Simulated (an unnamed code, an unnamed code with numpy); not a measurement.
# Band extrema and thermoelectric coefficients of TlCl, part 2 of 2

Wanted: the gap, valleys, effective masses and constant-relaxation-time transport of TlCl.

unnamed code; DFT LDA, scalar-relativistic, plane waves, norm-conserving pseudopotentials.

So far, gap on the ground-state mesh (eV): step 2 (a first look on a coarse mesh) 1.87; step 3 (relaxing the structure) 1.57; step 5 (tighter thresholds) 1.57. The relaxed cell has a = 3.693 Å (conventional setting).

The database entry behind the starting cell differs from later determinations by our own check (0.1 to 0.3 % short, probably kX units), so it need not match the best structure at ambient conditions.

## Step 7: Effective masses

The curvature is taken from levels at small steps around each extremum, in 13 directions and at two step lengths.

input.yaml reads:

```yaml
crystal:
  lattice:
    - [3.6928334506, 0.0, 0.0]
    - [0.0, 3.6928334506, 0.0]
    - [0.0, 0.0, 3.6928334506]
  atoms:
    - { symbol: Tl, position: [0.0, 0.0, 0.0] }
    - { symbol: Cl, position: [0.5, 0.5, 0.5] }
kpoints:
  mp_grid: { grid: [8, 8, 8] }
hamiltonian:
  xc: lda
  pseudopotentials: { kind: nc }
scf:
  occupations: { method: gaussian, width: 0.01 }
  n_extra_bands: 8
output:
  eigenvalues: true
  eigenstates:
    kpoints:
      - [0.0, 0.0, -0.5]
      - [0.004701862, 0.0, -0.5]
      - [0.0, 0.004701862, -0.5]
      - [0.0, 0.0, -0.495298138]
      - [0.003324718, 0.003324718, -0.5]
      - [0.003324718, -0.003324718, -0.5]
      - [0.003324718, 0.0, -0.496675282]
      - [0.003324718, 0.0, -0.503324718]
      [... 151 more points cut here ...]
checkpoint:
  read: start.run
  write: ck
  compress: false
  write_wavefunctions: false
  write_every: 100000
```

Command:

```sh
$ dft run input.yaml --threads 4 --pin off --max-ram 9216MiB --backend cpu --events-out ev --progress --plain --runs-dir out
```

The log of the run:

```text
[...]
Crystal: 2 atoms, lattice volume = 50.359 Å³
Basis set: ecut = 843.552974 eV, 2801 PW (Γ)
Bands: 18, of which v1, the nominal top of the filled ones, is band 10 counted from 1 (9 counted from 0)
Symmetry: 48 space group operations
[...]
k-points: 35 of 512
[...]
SCF iter   2: F=-2099.124397 eV  HF=-2099.124397 eV  |F-HF|=8.19e-12  |Δ(HF+E_count)|=   2.27e-7  Δρ=2.15e-7  dr2=1.07e-11  ethr=1.00e-12  ⟨swp⟩=7.3  Hψ=2808  notcnv=0
SCF 1 converged in 2 iterations: F = -2099.124397 eV  dr2 = 1.07e-11
[...]
SCF converged after 2 iterations
Free energy (F): -2099.124397 eV
[...]
Internal energy: -2099.124397 eV  (E = F + TS)
E sigma→0 (E₀):  -2099.124397 eV
Fermi energy:    7.545383 eV
[...]
--- Band table (eV; the first three rows and the last of 35) ---
  k-point 0: bands = [... 6 lower, 1.7526, 4.6858, 4.6858, 4.6858, 14.0429, 14.0429, 14.8327, 14.8327, ... 4 higher]
  k-point 1: bands = [... 6 lower, 1.5208, 4.7645, 4.7645, 4.8778, 12.9312, 14.1281, 14.5624, 14.5624, ... 4 higher]
  k-point 2: bands = [... 6 lower, 1.0264, 4.9622, 4.9622, 5.3869, 11.0704, 13.9351, 13.9351, 14.3661, ... 4 higher]
  k-point 34: bands = [... 6 lower, 4.1672, 4.1672, 4.1672, 4.5493, 8.6110, 8.6110, 8.6110, 19.9970, ... 4 higher]
```

Elapsed: 17 s, on 4 threads of AMD EPYC (Zen 3), shared host; peak memory 0.45 GiB; 50 s of CPU time.

This step gave:

| Item | Value |
| --- | --- |
| gap | 1.573 eV |
| least direct gap at the extrema | 1.573 eV |

Principal masses from central differences at 0.008 and 0.03 1/Å; none where several bands meet, where no mass tensor could be fitted or where the gap at the point is too small for a parabola. Band extrema:

| band | point | k1 | k2 | k3 | valleys in the zone | degeneracy | E - E_VBM (eV) | direct gap there (eV) | m1 (m_e) | m2 (m_e) | m3 (m_e) | DOS mass of one valley (m_e) | conductivity mass (m_e) | non-parabolicity (1/eV) |
| --- | --- | --- | --- | --- | --- | --- | --- | --- | --- | --- | --- | --- | --- | --- |
| conduction | X | 0 | 0 | -0.5 | 3 | 1 | 1.573 | 1.573 | 0.123 | 0.248 | 0.248 | 0.197 | 0.186 | - |
| conduction | R | -0.5 | -0.5 | -0.5 | 1 | 3 | 1.852 | 4.062 | - | - | - | - | - | - |
| valence | X | 0 | 0 | -0.5 | 3 | 1 | 0 | 1.573 | 0.168 | 0.496 | 0.496 | 0.346 | 0.3 | - |

Cartesian directions of the cell. Directional masses, by row:

| band | point | branch from the edge | offset from the edge (eV) | m along 100 (m_e) | m along 010 (m_e) | m along 001 (m_e) | m along 110 (m_e) | m along 101 (m_e) | m along 011 (m_e) | m along 111 (m_e) |
| --- | --- | --- | --- | --- | --- | --- | --- | --- | --- | --- |
| conduction | X | 1 | 0 | 0.248 | 0.248 | 0.123 | 0.248 | 0.165 | 0.165 | 0.186 |
| conduction | R | 1 | 0 | 0.373 | 0.373 | 0.373 | 0.752 | 0.752 | 0.752 | 0.562 |
| conduction | R | 2 | 0 | 0.373 | 0.373 | 0.373 | 0.373 | 0.373 | 0.373 | 0.562 |
| conduction | R | 3 | 0 | 0.188 | 0.188 | 0.188 | 0.15 | 0.15 | 0.15 | 0.141 |
| valence | X | 1 | 0 | 0.496 | 0.496 | 0.168 | 0.496 | 0.251 | 0.251 | 0.3 |

Band alignment, in eV, zero at the valence-band maximum:

|  | energy (eV) |
| --- | --- |
| conduction X | 1.57 |
| conduction R | 1.85 |
| conduction R | 1.85 |
| conduction R | 1.85 |
| valence X | 0.00 |

The refined gap is 1.573 eV, within a few meV of the value on the ground-state mesh. Spin–orbit coupling is left out, and with these heavy atoms it can move the edges and change the masses.

## Step 8: Transport from the interpolated bands

The bands are interpolated by star functions and summed on a fine mesh. With rigid bands and one relaxation time τ, the Seebeck coefficient is free of τ and the conductivities scale with it.

This step: DFT LDA, scalar-relativistic, plane waves, norm-conserving pseudopotentials (unnamed code with numpy post-processing).

Numbers from this step:

```yaml
hole_density_of_states_mass_at_300_k: 0.762 m_e, all valleys
electron_density_of_states_mass_at_300_k: 0.417 m_e, all valleys; rough where light
gap_used: 1.573 eV
```

Rigid bands, constant relaxation time; rows that the mesh does not resolve are left out; x, y and z agree. Transport, by row, the first 40 of 46 rows:

| T (K) | doping (cm^-3, + holes) | mu - E_VBM (eV) | S x (uV/K) | sigma/tau x (1/(Ω m s)) | kappa_e/tau x (W/(m K s)) | S² sigma/tau x (W/(m K² s)) | R_H, B along z (cm³/C) | Lorenz number (1e-8 V²/K²) | conductivity mass (m_e) | minority/majority carriers | mean S with tau ~ 1/DOS (uV/K) |
| --- | --- | --- | --- | --- | --- | --- | --- | --- | --- | --- | --- |
| 300 | -1.00e21 | 2.079 | -28.3 | 8.69e19 | 6.20e14 | 6.96e10 | -0.00637 | 2.38 | 0.324 | 2.00e-37 | -11.9 |
| 300 | -3.00e20 | 1.89 | -43.5 | 3.26e19 | 2.49e14 | 6.19e10 | -0.0204 | 2.54 | 0.259 | 9.90e-34 | 11.1 |
| 300 | -1.00e20 | 1.746 | -61 | 1.27e19 | 8.85e13 | 4.73e10 | -0.059 | 2.32 | 0.221 | 7.70e-31 | -29.1 |
| 300 | -1.00e19 | 1.596 | -192.2 | 1.41e18 | 8.23e12 | 5.21e10 | -0.587 | 1.95 | 0.2 | 2.60e-27 | -148.1 |
| 300 | -3.00e18 | 1.556 | -288.3 | 4.28e17 | 2.40e12 | 3.56e10 | -1.96 | 1.87 | 0.197 | 4.00e-26 | -242 |
| 300 | -1.00e18 | 1.525 | -380.8 | 1.43e17 | 7.91e11 | 2.08e10 | -5.87 | 1.84 | 0.197 | 4.00e-25 | -333.7 |
| 300 | -1.00e17 | 1.464 | -578.2 | 1.43e16 | 7.87e10 | 4.79e9 | -58.7 | 1.83 | 0.196 | 4.20e-23 | -530.8 |
| 300 | 1.00e17 | 0.1322 | 654.1 | 8.10e15 | 4.40e10 | 3.46e9 | 54.2 | 1.81 | 0.348 | 4.20e-23 | 600.9 |
| 300 | 1.00e18 | 0.0723 | 456.2 | 8.09e16 | 4.40e11 | 1.68e10 | 5.42 | 1.81 | 0.348 | 4.10e-25 | 403.1 |
| 300 | 3.00e18 | 0.0428 | 362.6 | 2.42e17 | 1.32e12 | 3.18e10 | 1.81 | 1.82 | 0.349 | 4.40e-26 | 310 |
| 300 | 1.00e19 | 0.0082 | 262.5 | 7.98e17 | 4.44e12 | 5.50e10 | 0.543 | 1.85 | 0.353 | 3.40e-27 | 211.4 |
| 300 | 1.00e20 | -0.0907 | 100.3 | 7.21e18 | 4.57e13 | 7.25e10 | 0.0554 | 2.11 | 0.391 | 7.50e-30 | 60.6 |
| 300 | 3.00e20 | -0.1853 | 53.5 | 1.87e19 | 1.28e14 | 5.36e10 | 0.0185 | 2.28 | 0.452 | 6.50e-32 | 20 |
| 300 | 1.00e21 | -0.3544 | 29.4 | 4.51e19 | 3.32e14 | 3.89e10 | 0.00486 | 2.45 | 0.624 | 2.80e-35 | -6 |
| 600 | -1.00e21 | 2.071 | -57.6 | 8.56e19 | 1.21e15 | 2.84e11 | -0.00644 | 2.35 | 0.329 | 2.10e-19 | -20.8 |
| 600 | -3.00e20 | 1.869 | -86.3 | 3.17e19 | 4.73e14 | 2.36e11 | -0.0206 | 2.48 | 0.267 | 3.50e-17 | -6.9 |
| 600 | -1.00e20 | 1.727 | -122.3 | 1.22e19 | 1.71e14 | 1.82e11 | -0.06 | 2.34 | 0.232 | 1.60e-15 | -57.9 |
| 600 | -3.00e19 | 1.617 | -197.3 | 3.89e18 | 4.92e13 | 1.51e11 | -0.198 | 2.11 | 0.217 | 4.50e-14 | -137.4 |
| 600 | -1.00e19 | 1.545 | -282.6 | 1.32e18 | 1.60e13 | 1.06e11 | -0.594 | 2.01 | 0.213 | 5.50e-13 | -222.8 |
| 600 | -3.00e18 | 1.477 | -383 | 4.00e17 | 4.75e12 | 5.87e10 | -1.98 | 1.98 | 0.211 | 6.90e-12 | -323 |
| 600 | -1.00e18 | 1.418 | -476.7 | 1.34e17 | 1.58e12 | 3.04e10 | -5.93 | 1.97 | 0.211 | 6.40e-11 | -416.6 |
| 600 | -1.00e17 | 1.298 | -674.6 | 1.34e16 | 1.58e11 | 6.10e9 | -59.3 | 1.96 | 0.21 | 6.50e-9 | -614.6 |
| 600 | 1.00e17 | 0.3236 | 750.1 | 7.10e15 | 7.68e10 | 3.99e9 | 55.7 | 1.8 | 0.397 | 6.50e-9 | 689.6 |
| 600 | 1.00e18 | 0.2043 | 551.8 | 7.09e16 | 7.68e11 | 2.16e10 | 5.57 | 1.81 | 0.397 | 6.50e-11 | 491.4 |
| 600 | 3.00e18 | 0.1469 | 457.6 | 2.12e17 | 2.31e12 | 4.45e10 | 1.86 | 1.81 | 0.398 | 7.10e-12 | 397.2 |
| 600 | 1.00e19 | 0.0824 | 355.2 | 7.04e17 | 7.70e12 | 8.88e10 | 0.558 | 1.82 | 0.4 | 6.10e-13 | 295.2 |
| 600 | 3.00e19 | 0.0195 | 264.3 | 2.08e18 | 2.31e13 | 1.45e11 | 0.186 | 1.86 | 0.407 | 6.00e-14 | 205 |
| 600 | 1.00e20 | -0.0626 | 172.6 | 6.57e18 | 7.74e13 | 1.96e11 | 0.056 | 1.96 | 0.429 | 3.70e-15 | 114.7 |
| 600 | 3.00e20 | -0.1671 | 105.8 | 1.74e19 | 2.29e14 | 1.95e11 | 0.0185 | 2.19 | 0.485 | 1.60e-16 | 47.5 |
| 600 | 1.00e21 | -0.334 | 69.4 | 4.35e19 | 7.06e14 | 2.10e11 | 0.00475 | 2.71 | 0.648 | 1.90e-18 | -3.8 |
| 900 | -1.00e21 | 2.058 | -83.4 | 8.43e19 | 1.74e15 | 5.86e11 | -0.00647 | 2.29 | 0.334 | 3.30e-13 | -27.1 |
| 900 | -3.00e20 | 1.841 | -126.4 | 3.04e19 | 6.58e14 | 4.85e11 | -0.021 | 2.41 | 0.278 | 1.80e-11 | -33.1 |
| 900 | -1.00e20 | 1.691 | -178.9 | 1.14e19 | 2.42e14 | 3.64e11 | -0.0614 | 2.36 | 0.248 | 3.70e-10 | -92.5 |
| 900 | -3.00e19 | 1.565 | -262.2 | 3.61e18 | 7.30e13 | 2.48e11 | -0.203 | 2.25 | 0.234 | 6.30e-9 | -181.4 |
| 900 | -1.00e19 | 1.469 | -350.4 | 1.22e18 | 2.42e13 | 1.50e11 | -0.607 | 2.2 | 0.23 | 6.50e-8 | -271.2 |
| 900 | -3.00e18 | 1.371 | -451.8 | 3.69e17 | 7.26e12 | 7.54e10 | -2.02 | 2.18 | 0.229 | 7.60e-7 | -373.2 |
| 900 | -1.00e18 | 1.285 | -545.8 | 1.23e17 | 2.42e12 | 3.67e10 | -6.06 | 2.18 | 0.229 | 7.00e-6 | -467.3 |
| 900 | -1.00e17 | 1.106 | -743.1 | 1.24e16 | 2.60e11 | 6.82e9 | -60.5 | 2.34 | 0.228 | 7.00e-4 | -665.2 |
| 900 | 1.00e17 | 0.5425 | 814 | 6.15e15 | 1.51e11 | 4.07e9 | 56.2 | 2.73 | 0.459 | 7.00e-4 | 735.3 |
| 900 | 1.00e18 | 0.3638 | 618.8 | 6.13e16 | 1.14e12 | 2.35e10 | 5.66 | 2.07 | 0.46 | 7.00e-6 | 544.6 |

Mean of the diagonal. Seebeck coefficient against p-type doping:

| p-type doping (cm^-3) | 300 K (μV/K) | 600 K (μV/K) | 900 K (μV/K) |
| --- | --- | --- | --- |
| 1.0e17 | 654 | 750 | 814 |
| 1.0e18 | 456 | 552 | 619 |
| 3.0e18 | 363 | 458 | 524 |
| 1.0e19 | 262 | 355 | 422 |
| 3.0e19 | - | 264 | 329 |
| 1.0e20 | 100 | 173 | 234 |
| 3.0e20 | 53.5 | 106 | 161 |
| 1.0e21 | 29.4 | 69.4 | 117 |

Table of density of states by energy, zero at the valence-band maximum; read off at these points:

| energy (eV) | density of states (states/eV/cell) |
| --- | --- |
| -1.50 | 3.79 |
| -1.40 | 0.822 |
| -1.30 | 0.758 |
| -1.20 | 0.879 |
| -1.10 | 0.922 |
| -1.00 | 0.869 |
| -0.90 | 1.05 |
| -0.80 | 1.21 |
| -0.70 | 1.80 |
| -0.60 | 2.84 |
| -0.58 | 2.86 |
| -0.50 | 0.734 |
| -0.40 | 0.238 |
| -0.30 | 0.239 |
| -0.20 | 0.153 |
| -0.10 | 0.079 |
| 0.00 | 0.005 |
| 0.10 | 0 |
| 0.20 | 0 |
| 0.30 | 0 |
| 0.40 | 0 |
| 0.50 | 0 |
| 0.60 | 0 |
| 0.70 | 0 |
| 0.80 | 0 |
| 0.90 | 0 |
| 1.00 | 0 |
| 1.10 | 0 |
| 1.20 | 0 |
| 1.30 | 0 |
| 1.40 | 0 |
| 1.50 | 0 |
| 1.60 | 0.016 |
| 1.70 | 0.0280 |
| 1.80 | 0.06 |
| 1.90 | 0.117 |
| 2.00 | 0.186 |
| 2.10 | 0.211 |
| 2.20 | 0.256 |
| 2.30 | 0.392 |
| 2.40 | 0.346 |
| 2.50 | 0.429 |
| 2.60 | 0.588 |
| 2.70 | 0.615 |
| 2.80 | 0.718 |
| 2.90 | 0.806 |
| 3.00 | 0.819 |

Settings: bands on 14×14×14 points, 832 star functions (5 a point), sums on 88×88×88; no shift of the gap.

The thermal density-of-states mass of electrons, 0.42 mₑ, agrees with 0.41 mₑ from the curvature and the valley count.

## Step 9: Summary of results

```
gap                                                      : 1.573 eV, direct
valence-band maximum                                     : X
conduction-band minimum                                  : X
electron masses (mₑ)                                     : 0.123, 0.248, 0.248
electron valleys                                         : 3
hole masses (mₑ)                                         : 0.168, 0.496, 0.496
hole valleys                                             : 3
Seebeck coefficient at 300 K, n-type 1e19 cm⁻³ (x, y, z) : -192, -192, -192 µV/K
Seebeck coefficient at 300 K, p-type 1e19 cm⁻³ (x, y, z) : 262, 262, 262 µV/K
```

**Reading.** TlCl has a direct gap of 1.57 eV at this level, from X to X, with conductivity masses of 0.19 mₑ (from the curvature) for electrons and 0.3 mₑ for holes. The conduction valley is anisotropic: its heaviest mass is 2.0 times its lightest. At 1e20 cm⁻³ and 300 K the power factor over τ is larger for holes, by a factor of 1.5; equal relaxation times are assumed, which favours heavy bands. Between 1e17 and 1e18 cm⁻³ the Seebeck coefficient of holes falls by 198 µV/K, the (k/e) ln 10 = 198 µV/K a decade of a non-degenerate gas. The Lorenz number goes from 1.81 there (1.86 for one parabolic band at constant τ) to 2.45 at 1e21 cm⁻³, near the degenerate limit of 2.44, in 1e-8 V²/K². Semilocal functionals usually give gaps that are too small, and light masses that are too light along with them. Spin–orbit coupling is left out, which can shift and split bands of the heavier elements.

[Launcher and loader lines and one remark on files are left out of these logs.]

[Logs are printed without paths, hosts, clocks, repeated set-up lines and the standing remarks that a program may print on its own settings, such as how far it seeks lower states.]

[Hosts, paths, dates, database ids (printed as entryN), source tags and the programs' standing remarks are cut or masked in the printed files.]
